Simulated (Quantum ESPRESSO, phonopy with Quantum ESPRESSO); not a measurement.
# NaCl (Fm-3m): phonons against volume

Which modes of NaCl drive its thermal expansion?

Measurements to reproduce:
- volume expansion coefficient 121.2 1e-6/K near room temperature (given in “Descriptors for thermal expansion in solids”, 2017, arXiv:1701.03966)
- volume expansion coefficient 119.1 1e-6/K and heat capacity C_P per formula unit 50.54 J/mol/K near room temperature (given in “High-Throughput Prediction of Finite-Temperature Properties using the Quasi-Harmonic Approximation”, 2016, arXiv:1603.06924)

Method: DFT PBEsol, scalar-relativistic, plane waves, GBRV ultrasoft pseudopotentials, in Quantum ESPRESSO 7.5.

Report form: the programs' logs are mostly left out.

The database entry behind the starting cell differs from later determinations by our own check (an axis about 0.4 % short against later determinations), so it need not match the best structure at ambient conditions.

## Step 1: Starting point

It takes space group Fm-3m (No. 225, cubic). The conventional cell has a = 5.620 Å, b = 5.620 Å, c = 5.620 Å, α = 90.00°, β = 90.00°, γ = 90.00°. Nearest to Na lie 6 Cl at 2.81 Å. Nearest to Cl lie 6 Na at 2.81 Å. Farther neighbours and most contacts between anions are not listed.

## Step 2: A first coarse run

Before spending time, one coarse run tells the gap and the pressure of the starting cell.

Input file probe.in:

```
 &control
    calculation='scf',
    prefix='x',
    outdir='./tmp',
    pseudo_dir='./pseudo',
    tprnfor=.true.,
    tstress=.true.,
    verbosity='high',
 /
 &system
    ibrav=0,
    nat=2,
    ntyp=2,
    ecutwfc=45.0,
    ecutrho=270.0,
    occupations='smearing',
    smearing='gaussian',
    degauss=0.01,
 /
 &electrons
    conv_thr=1.0d-07,
    mixing_beta=0.7,
    electron_maxstep=100,
 /
ATOMIC_SPECIES
 Na     22.9898  Na.upf
 Cl     35.4500  Cl.upf
CELL_PARAMETERS angstrom
     0.000000000    2.810000000    2.810000000
     2.810000000    0.000000000    2.810000000
     2.810000000    2.810000000    0.000000000
ATOMIC_POSITIONS crystal
 Na     0.000000000   0.000000000   0.000000000
 Cl     0.500000000   0.500000000   0.500000000
K_POINTS automatic
 6 6 6 0 0 0
```

Launch:

```bash
OMP_NUM_THREADS=1 mpirun -n 8 pw.x -nk 8 -in probe.in > probe.out
```

Run time: 2 s. Hardware: 8 MPI ranks of Arm Neoverse V2, shared host; 15 s of CPU time.

This step gave:

| Item | Value |
| --- | --- |
| volume per atom | 22.19 Å³ |
| pressure | -0.16 GPa |
| gap on the k-mesh | 4.971 eV |

The start is under -0.16 GPa at this level and looks like an insulator or semiconductor on this mesh.

## Step 3: Finding the static equilibrium

Phonons are second derivatives about a minimum, so cell and atoms are relaxed first, inside the symmetry of the start.

Input file relax.in:

```
 &control
    calculation='vc-relax',
    prefix='x',
    outdir='./tmp',
    pseudo_dir='./pseudo',
    tprnfor=.true.,
    tstress=.true.,
    forc_conv_thr=2.0d-05,
    etot_conv_thr=1.0d-07,
    nstep=40,
 /
 &system
    ibrav=0,
    nat=2,
    ntyp=2,
    ecutwfc=45.0,
    ecutrho=270.0,
    occupations='fixed',
    nbnd=10,
 /
 &electrons
    conv_thr=1.0d-11,
    mixing_beta=0.7,
    electron_maxstep=100,
 /
 &ions
 /
 &cell
    press_conv_thr=0.1,
 /
ATOMIC_SPECIES
 Na     22.9898  Na.upf
 Cl     35.4500  Cl.upf
CELL_PARAMETERS angstrom
     0.000000000    2.810000000    2.810000000
     2.810000000    0.000000000    2.810000000
     2.810000000    2.810000000    0.000000000
ATOMIC_POSITIONS crystal
 Na     0.000000000   0.000000000   0.000000000
 Cl     0.500000000   0.500000000   0.500000000
K_POINTS automatic
 8 8 8 0 0 0
```

Launch:

```bash
OMP_NUM_THREADS=1 mpirun -n 8 pw.x -nk 8 -in relax.in > relax.out
```

It took 10 s on 8 MPI ranks.

Step by step:

| step | energy less that of the first step (eV) | largest force (eV/Å) | volume (Å³) |
| --- | --- | --- | --- |
| 1 | 0.0000 | 0.0000 | 44.38 |
| 2 | 0.0000 | 0.0000 | 44.34 |
| 3 | -0.0001 | 0.0000 | 44.28 |
| 4 | -0.0001 | 0.0000 | 44.20 |
| 5 | -0.0001 | 0.0000 | 44.09 |
| 6 | -0.0001 | 0.0000 | 44.09 |
| 7 | -0.0001 | 0.0000 | 44.09 |

| conventional cell, symmetrised | before | after | change |
| --- | --- | --- | --- |
| a (Å) | 5.620 | 5.608 | -0.2 % |
| b (Å) | 5.620 | 5.608 | -0.2 % |
| c (Å) | 5.620 | 5.608 | -0.2 % |
| volume (Å³/atom) | 22.19 | 22.05 | -0.6 % |

Final coordinates:

```cif
data_structure
_symmetry_space_group_name_H-M 'P 1'
_symmetry_Int_Tables_number 1
_cell_length_a 3.9655
_cell_length_b 3.9655
_cell_length_c 3.9655
_cell_angle_alpha 60.000
_cell_angle_beta 60.000
_cell_angle_gamma 60.000
_cell_volume 44.09
loop_
_atom_site_label
_atom_site_type_symbol
_atom_site_fract_x
_atom_site_fract_y
_atom_site_fract_z
_atom_site_occupancy
Na1 Na 0.00000 0.00000 0.00000 1
Cl2 Cl 0.50000 0.50000 0.50000 1
```

This step gave:

```
volume per atom   : 22.05 Å³
pressure          : 0.001 GPa
gap on the k-mesh : 4.995 eV
```

After the last step pw.x solved the final cell once more on a basis chosen for it, which moves the energy without moving the atoms.

## Step 4: Ground state at this cell

A tight ground state at this cell gives the energy of this member; its pressure is the stress at this cutoff, which can carry an offset from the finite basis.

Input file scf.in:

```
 &control
    calculation='scf',
    prefix='x',
    outdir='./tmp',
    pseudo_dir='./pseudo',
    tprnfor=.true.,
    tstress=.true.,
 /
 &system
    ibrav=0,
    nat=2,
    ntyp=2,
    ecutwfc=45.0,
    ecutrho=270.0,
    occupations='fixed',
    nbnd=10,
 /
 &electrons
    conv_thr=1.0d-12,
    mixing_beta=0.7,
    electron_maxstep=100,
 /
ATOMIC_SPECIES
 Na     22.9898  Na.upf
 Cl     35.4500  Cl.upf
CELL_PARAMETERS angstrom
     0.000000000    2.804041805    2.804041805
     2.804041805    0.000000000    2.804041805
     2.804041805    2.804041805    0.000000000
ATOMIC_POSITIONS crystal
 Na     0.000000000   0.000000000   0.000000000
 Cl     0.500000000   0.500000000   0.500000000
K_POINTS automatic
 8 8 8 0 0 0
```

Launch:

```bash
OMP_NUM_THREADS=1 mpirun -n 8 pw.x -nk 8 -in scf.in > scf.out
```

Elapsed: 3.1 s, on 8 MPI ranks; 24 s of CPU time.

On a basis chosen for the relaxed cell the pressure is 0.001 GPa, small enough for phonons.

## Step 5: Born charges and dielectric tensor

In a polar crystal the Born charges and ε∞ give the long-range dipole term that a finite supercell misses. They are those of this k-mesh and were not tested on a denser one; where the gap is small they converge slowly, and the LO modes with them.

Input file ph.in:

```
phonons
 &inputph
    prefix='x',
    outdir='./tmp',
    fildyn='x.dyn',
    tr2_ph=1.0d-18,
    epsil=.true.,
 /
0.000000000 0.000000000 0.000000000
```

scf.in is that of step 4.

Launch:

```bash
OMP_NUM_THREADS=1 mpirun -n 8 ph.x -nk 8 -in ph.in > ph.out
```

Run time: 46 s. Hardware: 8 MPI ranks.

This step gave:

```yaml
gamma_frequencies: -19.43, -19.43, -19.43, 166.0, 166.0, 166.0 cm⁻¹ (negative: imaginary)
gamma_symmetry: T_1u G_15 G_4- I, T_1u G_15 G_4- I, T_1u G_15 G_4- I, T_1u G_15 G_4- I, T_1u G_15 G_4- I, T_1u G_15 G_4- I
```

ε∞:

```
2.57 0.00 0.00
0.00 2.57 0.00
0.00 0.00 2.57
```

Born charge (rows field, columns displacement), before the sum rule (e), principal values of the symmetric part by kind of site:

| atom | atoms with these values | low | middle | high | mean |
| --- | --- | --- | --- | --- | --- |
| Na1 | 1 | 1.09 | 1.09 | 1.09 | 1.09 |
| Cl2 | 1 | -1.09 | -1.09 | -1.09 | -1.09 |

In full for Na1:

```
1.09 0.00 0.00
0.00 1.09 0.00
0.00 0.00 1.09
```

The Born charges sum to zero within 6.0e-5 e; the rest is removed before use. Acoustic frequencies in this log differ from zero by the error of the sum rule, which ph.x does not impose. This version of ph.x has a suspected fault in its gradient-corrected response, so the tensors carry some doubt.

## Step 6: A displaced supercell

One atom (for the harmonic constants) or a pair of atoms (for the cubic ones) is moved by a few hundredths of an ångström; the forces on all atoms give a column of force constants. The threshold is tight because the forces are small.

System of this step: NaCl. The structure is orthorhombic, space group Imm2 (No. 44). The conventional cell has a = 7.931 Å, b = 11.216 Å, c = 7.931 Å, α = 90.00°, β = 90.00°, γ = 90.00°. Nearest to Na lie 6 Cl at 2.79 to 2.82 Å. Na has 6 Cl at 2.80 Å nearest. Nearest to Na lie 6 Cl at 2.80 Å. Nearest to Cl lie 6 Na at 2.80 Å. Farther neighbours and most contacts between anions are not listed.

Input file disp-00001.in:

```
 &control
    calculation='scf',
    prefix='x',
    outdir='./tmp',
    pseudo_dir='./pseudo',
    tprnfor=.true.,
    disk_io='none',
 /
 &system
    ibrav=0,
    nat=16,
    ntyp=2,
    ecutwfc=45.0,
    ecutrho=270.0,
    occupations='fixed',
    nbnd=66,
 /
 &electrons
    conv_thr=1.0d-11,
    mixing_beta=0.7,
    electron_maxstep=100,
 /
ATOMIC_SPECIES
 Na     22.9898  Na.upf
 Cl     35.4500  Cl.upf
CELL_PARAMETERS angstrom
     0.000000000    5.608083610    5.608083610
     5.608083610    0.000000000    5.608083610
     5.608083610    5.608083610    0.000000000
ATOMIC_POSITIONS crystal
 Na     0.002521741   0.000000000   0.000000000
 Na     0.500000000   0.000000000   0.000000000
 Na     0.000000000   0.500000000   0.000000000
 Na     0.500000000   0.500000000   0.000000000
 Na     0.000000000   0.000000000   0.500000000
 Na     0.500000000   0.000000000   0.500000000
 Na     0.000000000   0.500000000   0.500000000
 Na     0.500000000   0.500000000   0.500000000
 Cl     0.250000000   0.250000000   0.250000000
 Cl     0.750000000   0.250000000   0.250000000
 Cl     0.250000000   0.750000000   0.250000000
 Cl     0.750000000   0.750000000   0.250000000
 Cl     0.250000000   0.250000000   0.750000000
 Cl     0.750000000   0.250000000   0.750000000
 Cl     0.250000000   0.750000000   0.750000000
 Cl     0.750000000   0.750000000   0.750000000
K_POINTS automatic
 3 3 3 0 0 0
```

Launch:

```bash
OMP_NUM_THREADS=1 mpirun -n 4 pw.x -nk 4 -in disp-00001.in > disp-00001.out
```

The job ended after 73 s (4 MPI ranks).

At this level the gap is 4.99 eV on the k-mesh of the self-consistent run, which can miss the band edges.

## Step 7: A displaced supercell

disp-00002.in, as its differences from disp-00001.in of step 6:

```diff
@@ -30,3 +30,3 @@
 ATOMIC_POSITIONS crystal
- Na     0.002521741   0.000000000   0.000000000
+ Na     0.000000000   0.000000000   0.000000000
  Na     0.500000000   0.000000000   0.000000000
@@ -38,3 +38,3 @@
  Na     0.500000000   0.500000000   0.500000000
- Cl     0.250000000   0.250000000   0.250000000
+ Cl     0.252521741   0.250000000   0.250000000
  Cl     0.750000000   0.250000000   0.250000000
```

Launch:

```bash
OMP_NUM_THREADS=1 mpirun -n 4 pw.x -nk 4 -in disp-00002.in > disp-00002.out
```

The job ended after 73 s (4 MPI ranks).

## Step 8: Phonons, V/V0 1

This step: DFT PBEsol, scalar-relativistic, plane waves, GBRV ultrasoft pseudopotentials (phonopy with Quantum ESPRESSO 4.10.0 / 7.5).

Run time: 73 s. Hardware: 8 threads.

This step gave:

| Quantity | Value |
| --- | --- |
| point group | m-3m |
| highest frequency | 255.5 cm⁻¹ |
| Debye temperature from the second moment | 277 K |
| lowest frequency on the path | 0 cm⁻¹ |
| zero-point energy | 0.05306 eV/cell |
| Γ frequencies | 0, 0, 0, 167.3, 167.3, 167.3 cm⁻¹ (negative: imaginary) |

Phonopy, LO-TO term from ph.x's tensors. The phonon branches at the labelled points (cm⁻¹):

| point | branch 1 | branch 2 | branch 3 | branch 4 | branch 5 | branch 6 |
| --- | --- | --- | --- | --- | --- | --- |
| Γ | 0 | 0 | 0 | 167 | 167 | 256 |
| halfway | 62 | 62 | 134 | 174 | 174 | 208 |
| X | 81 | 81 | 135 | 176 | 176 | 186 |
| halfway | 84 | 96 | 132 | 172 | 177 | 186 |
| U | 92 | 122 | 127 | 163 | 179 | 186 |
| jump to K | 92 | 122 | 127 | 163 | 179 | 186 |
| halfway | 71 | 97 | 126 | 140 | 178 | 226 |
| Γ | 0 | 0 | 0 | 167 | 167 | 256 |
| halfway | 73 | 73 | 108 | 157 | 157 | 243 |
| L | 116 | 116 | 137 | 137 | 171 | 217 |
| halfway | 108 | 110 | 145 | 152 | 173 | 197 |
| W | 111 | 111 | 133 | 152 | 184 | 184 |
| halfway | 91 | 104 | 128 | 168 | 178 | 186 |
| X | 81 | 81 | 135 | 176 | 176 | 186 |

Harmonic. Thermo, by row:

| T (K) | F_vib (meV/atom) | S (J/mol-atom/K) | C_V (J/mol-atom/K) |
| --- | --- | --- | --- |
| 0 | 26.53 | 0 | 0 |
| 50 | 26.05 | 3.474 | 8.183 |
| 100 | 21.92 | 12.54 | 17.62 |
| 150 | 13.29 | 20.47 | 21.19 |
| 200 | 0.98 | 26.8 | 22.72 |
| 250 | -14.28 | 31.96 | 23.48 |
| 300 | -32 | 36.28 | 23.91 |
| 350 | -51.78 | 39.99 | 24.18 |
| 400 | -73.36 | 43.23 | 24.35 |
| 450 | -96.53 | 46.11 | 24.47 |
| 500 | -121.1 | 48.69 | 24.56 |
| 550 | -146.9 | 51.03 | 24.63 |
| 600 | -174 | 53.18 | 24.68 |
| 650 | -202 | 55.16 | 24.71 |
| 700 | -231.1 | 56.99 | 24.75 |
| 750 | -261.1 | 58.7 | 24.77 |
| 800 | -291.9 | 60.3 | 24.79 |
| 850 | -323.6 | 61.8 | 24.81 |
| 900 | -355.9 | 63.22 | 24.82 |
| 950 | -389.1 | 64.56 | 24.83 |
| 1000 | -422.9 | 65.83 | 24.84 |

The modes has structure finer than the step of the table below, so its rows give means over 10 cm⁻¹, whole bins alone (the curve runs from -10 to 272 cm⁻¹). Peaks (cm⁻¹: height): Cl 116.1: 0.0394, 135.7: 0.0245, 157.0: 0.0279, 169.4: 0.0329; Na 94.8: 0.0147, 135.7: 0.0305, 176.5: 0.0430.

Phonopy on the run's constants, 17x17x17 mesh, Gaussian sigma 2.0 cm⁻¹. Modes against wavenumber; means over each step; values in 1/cm⁻¹/cell:

| wavenumber (cm⁻¹) | Cl | Na |
| --- | --- | --- |
| 0 | 3.8e-5 | 2.4e-5 |
| 10 | 4.1e-5 | 2.5e-5 |
| 20 | 4.3e-4 | 2.8e-4 |
| 30 | 0.00110 | 6.9e-4 |
| 40 | 0.00161 | 9.9e-4 |
| 50 | 0.00333 | 0.00202 |
| 60 | 0.00528 | 0.00312 |
| 70 | 0.00873 | 0.00513 |
| 80 | 0.0167 | 0.0103 |
| 90 | 0.0228 | 0.0137 |
| 100 | 0.0252 | 0.0136 |
| 110 | 0.0322 | 0.0130 |
| 120 | 0.0264 | 0.00872 |
| 130 | 0.0162 | 0.0189 |
| 140 | 0.0215 | 0.0245 |
| 150 | 0.0195 | 0.0203 |
| 160 | 0.0253 | 0.0263 |
| 170 | 0.0305 | 0.0342 |
| 180 | 0.0235 | 0.0377 |
| 190 | 0.00680 | 0.0211 |
| 200 | 0.00220 | 0.0130 |
| 210 | 0.00238 | 0.0119 |
| 220 | 0.00260 | 0.00886 |
| 230 | 0.00241 | 0.00561 |
| 240 | 0.00199 | 0.00378 |
| 250 | 0.00114 | 0.00192 |
| 260 | 6.7e-5 | 1.1e-4 |

No LO-TO term. The modes at Γ (shares of kinetic energy by element, %):

| mode | frequency (cm⁻¹) | symmetry | Na % | Cl % |
| --- | --- | --- | --- | --- |
| 1 | 0.0 | T1u | 39 | 61 |
| 2 | 0.0 | T1u | 39 | 61 |
| 3 | 0.0 | T1u | 39 | 61 |
| 4 | 167.3 | T1u | 61 | 39 |
| 5 | 167.3 | T1u | 61 | 39 |
| 6 | 167.3 | T1u | 61 | 39 |

Displacements in mode 4 (167.3 cm⁻¹), the largest set to 1:
```
Na1  0.00  0.00  1.00
Cl2  0.00  0.00 -0.65
```

No mode is imaginary beyond numerical noise along the path.

The time given is that of the 2 pw.x runs on displaced cells behind this step.

## Step 9: Ground state at this cell, V/V0 1.015

This step: DFT PBEsol, scalar-relativistic, plane waves, GBRV ultrasoft pseudopotentials (Quantum ESPRESSO 7.5).

System of this step: NaCl. The structure is cubic, space group Fm-3m (No. 225). The conventional cell has a = 5.636 Å, b = 5.636 Å, c = 5.636 Å, α = 90.00°, β = 90.00°, γ = 90.00°. Nearest to Na lie 6 Cl at 2.82 Å. Cl has 6 Na at 2.82 Å nearest. Farther neighbours and most contacts between anions are not listed.

scf.in, as its differences from that of step 5:

```diff
@@ -26,5 +26,5 @@
 CELL_PARAMETERS angstrom
-     0.000000000    2.804041805    2.804041805
-     2.804041805    0.000000000    2.804041805
-     2.804041805    2.804041805    0.000000000
+     0.000000000    2.817992491    2.817992491
+     2.817992491    0.000000000    2.817992491
+     2.817992491    2.817992491    0.000000000
 ATOMIC_POSITIONS crystal
```

Launch:

```bash
OMP_NUM_THREADS=1 mpirun -n 8 pw.x -nk 8 -in scf.in > scf.out
```

Elapsed: 3.6 s, on 8 MPI ranks.

At this level the gap is 4.94 eV on the k-mesh of the self-consistent run, which can miss the band edges.

## Step 10: Zone-centre response

ph.in is that of step 5.

scf.in is that of step 9.

Launch:

```bash
OMP_NUM_THREADS=1 mpirun -n 8 ph.x -nk 8 -in ph.in > ph.out
```

The job ended after 42 s (8 MPI ranks).

The Born charges sum to zero within 7.0e-5 e; the rest is removed before use. Acoustic frequencies in this log differ from zero by the error of the sum rule, which ph.x does not impose. This version of ph.x has a suspected fault in its gradient-corrected response, so the tensors carry some doubt.

## Step 11: A displaced supercell

System of this step: NaCl. Symmetry: Imm2, No. 44, orthorhombic system. Conventional cell: a = 7.970 Å, b = 11.272 Å, c = 7.970 Å, α = 90.00°, β = 90.00°, γ = 90.00°. Na has 6 Cl at 2.80 to 2.83 Å nearest. Nearest to Na lie 6 Cl at 2.82 Å. Na has 6 Cl at 2.82 Å nearest. Cl has 6 Na at 2.82 Å nearest. Farther neighbours and most contacts between anions are not listed.

disp-00001.in, as its differences from that of step 6:

```diff
@@ -26,7 +26,7 @@
 CELL_PARAMETERS angstrom
-     0.000000000    5.608083610    5.608083610
-     5.608083610    0.000000000    5.608083610
-     5.608083610    5.608083610    0.000000000
+     0.000000000    5.635984983    5.635984983
+     5.635984983    0.000000000    5.635984983
+     5.635984983    5.635984983    0.000000000
 ATOMIC_POSITIONS crystal
- Na     0.002521741   0.000000000   0.000000000
+ Na     0.002509257   0.000000000   0.000000000
  Na     0.500000000   0.000000000   0.000000000
```

Launch:

```bash
OMP_NUM_THREADS=1 mpirun -n 4 pw.x -nk 4 -in disp-00001.in > disp-00001.out
```

The job ended after 72 s (4 MPI ranks; 4.8 min of CPU time).

## Step 12: Lattice dynamics at this volume, V/V0 1.015

This step: DFT PBEsol, scalar-relativistic, plane waves, GBRV ultrasoft pseudopotentials (phonopy with Quantum ESPRESSO 4.10.0 / 7.5).

It took 72 s on 8 threads; 9.6 min of CPU time.

No mode is imaginary beyond numerical noise along the path. The highest zone-centre mode (no LO–TO term) moved by -3.8 % for a volume change of +1.5 %.

The time given is that of the 2 pw.x runs on displaced cells behind this step.

## Step 13: Self-consistent run, V/V0 0.985

This step: DFT PBEsol, scalar-relativistic, plane waves, GBRV ultrasoft pseudopotentials (Quantum ESPRESSO 7.5).

System of this step: NaCl. It takes space group Fm-3m (No. 225, cubic). The conventional cell has a = 5.580 Å, b = 5.580 Å, c = 5.580 Å, α = 90.00°, β = 90.00°, γ = 90.00°. Nearest to Na lie 6 Cl at 2.79 Å. Nearest to Cl lie 6 Na at 2.79 Å. Farther neighbours and most contacts between anions are not listed.

scf.in, as its differences from that of step 10:

```diff
@@ -26,5 +26,5 @@
 CELL_PARAMETERS angstrom
-     0.000000000    2.817992491    2.817992491
-     2.817992491    0.000000000    2.817992491
-     2.817992491    2.817992491    0.000000000
+     0.000000000    2.789950905    2.789950905
+     2.789950905    0.000000000    2.789950905
+     2.789950905    2.789950905    0.000000000
 ATOMIC_POSITIONS crystal
```

Launch:

```bash
OMP_NUM_THREADS=1 mpirun -n 8 pw.x -nk 8 -in scf.in > scf.out
```

Wall time 2.4 s (8 MPI ranks); 18 s of CPU time.

The run ends at a pressure of 0.41 GPa.

## Step 14: Zone-centre response

ph.in is that of step 10.

scf.in is that of step 13.

Launch:

```bash
OMP_NUM_THREADS=1 mpirun -n 8 ph.x -nk 8 -in ph.in > ph.out
```

It took 29 s on 8 MPI ranks; 3.8 min of CPU time.

The Born charges sum to zero within 1.0e-4 e; the rest is removed before use. Acoustic frequencies in this log differ from zero by the error of the sum rule, which ph.x does not impose. This version of ph.x has a suspected fault in its gradient-corrected response, so the tensors carry some doubt.

## Step 15: Forces on a displaced cell

System of this step: NaCl. Symmetry: Imm2, No. 44, orthorhombic system. Conventional cell: a = 7.891 Å, b = 11.160 Å, c = 7.891 Å, α = 90.00°, β = 90.00°, γ = 90.00°. Na has 6 Cl at 2.78 to 2.80 Å nearest. Nearest to Na lie 6 Cl at 2.79 Å. Na has 6 Cl at 2.79 Å nearest. Cl has 6 Na at 2.79 Å nearest. Farther neighbours and most contacts between anions are not listed.

disp-00001.in, as its differences from that of step 11:

```diff
@@ -26,7 +26,7 @@
 CELL_PARAMETERS angstrom
-     0.000000000    5.635984983    5.635984983
-     5.635984983    0.000000000    5.635984983
-     5.635984983    5.635984983    0.000000000
+     0.000000000    5.579901810    5.579901810
+     5.579901810    0.000000000    5.579901810
+     5.579901810    5.579901810    0.000000000
 ATOMIC_POSITIONS crystal
- Na     0.002509257   0.000000000   0.000000000
+ Na     0.002534478   0.000000000   0.000000000
  Na     0.500000000   0.000000000   0.000000000
```

Launch:

```bash
OMP_NUM_THREADS=1 mpirun -n 4 pw.x -nk 4 -in disp-00001.in > disp-00001.out
```

Elapsed: 58 s, on 4 MPI ranks.

## Step 16: Phonons, V/V0 0.985

This step: DFT PBEsol, scalar-relativistic, plane waves, GBRV ultrasoft pseudopotentials (phonopy with Quantum ESPRESSO 4.10.0 / 7.5).

It took 58 s on 8 threads; 7.7 min of CPU time.

No mode is imaginary beyond numerical noise along the path. The highest zone-centre mode (no LO–TO term) moved by +3.8 % for a volume change of -1.5 %.

The time given is that of the 2 pw.x runs on displaced cells behind this step.

[end of part 1 of 2]

[Logs are printed without paths, hosts, clocks, repeated set-up lines and the standing remarks that a program may print on its own settings, such as how far it seeks lower states.]

[Hosts, paths, dates, database ids (printed as entryN), source tags and the programs' standing remarks are cut or masked in the printed files.]

[A step with changed settings may run another functional than the one named; its input shows which.]

[Of the runs on displaced cells, only some may be shown.]
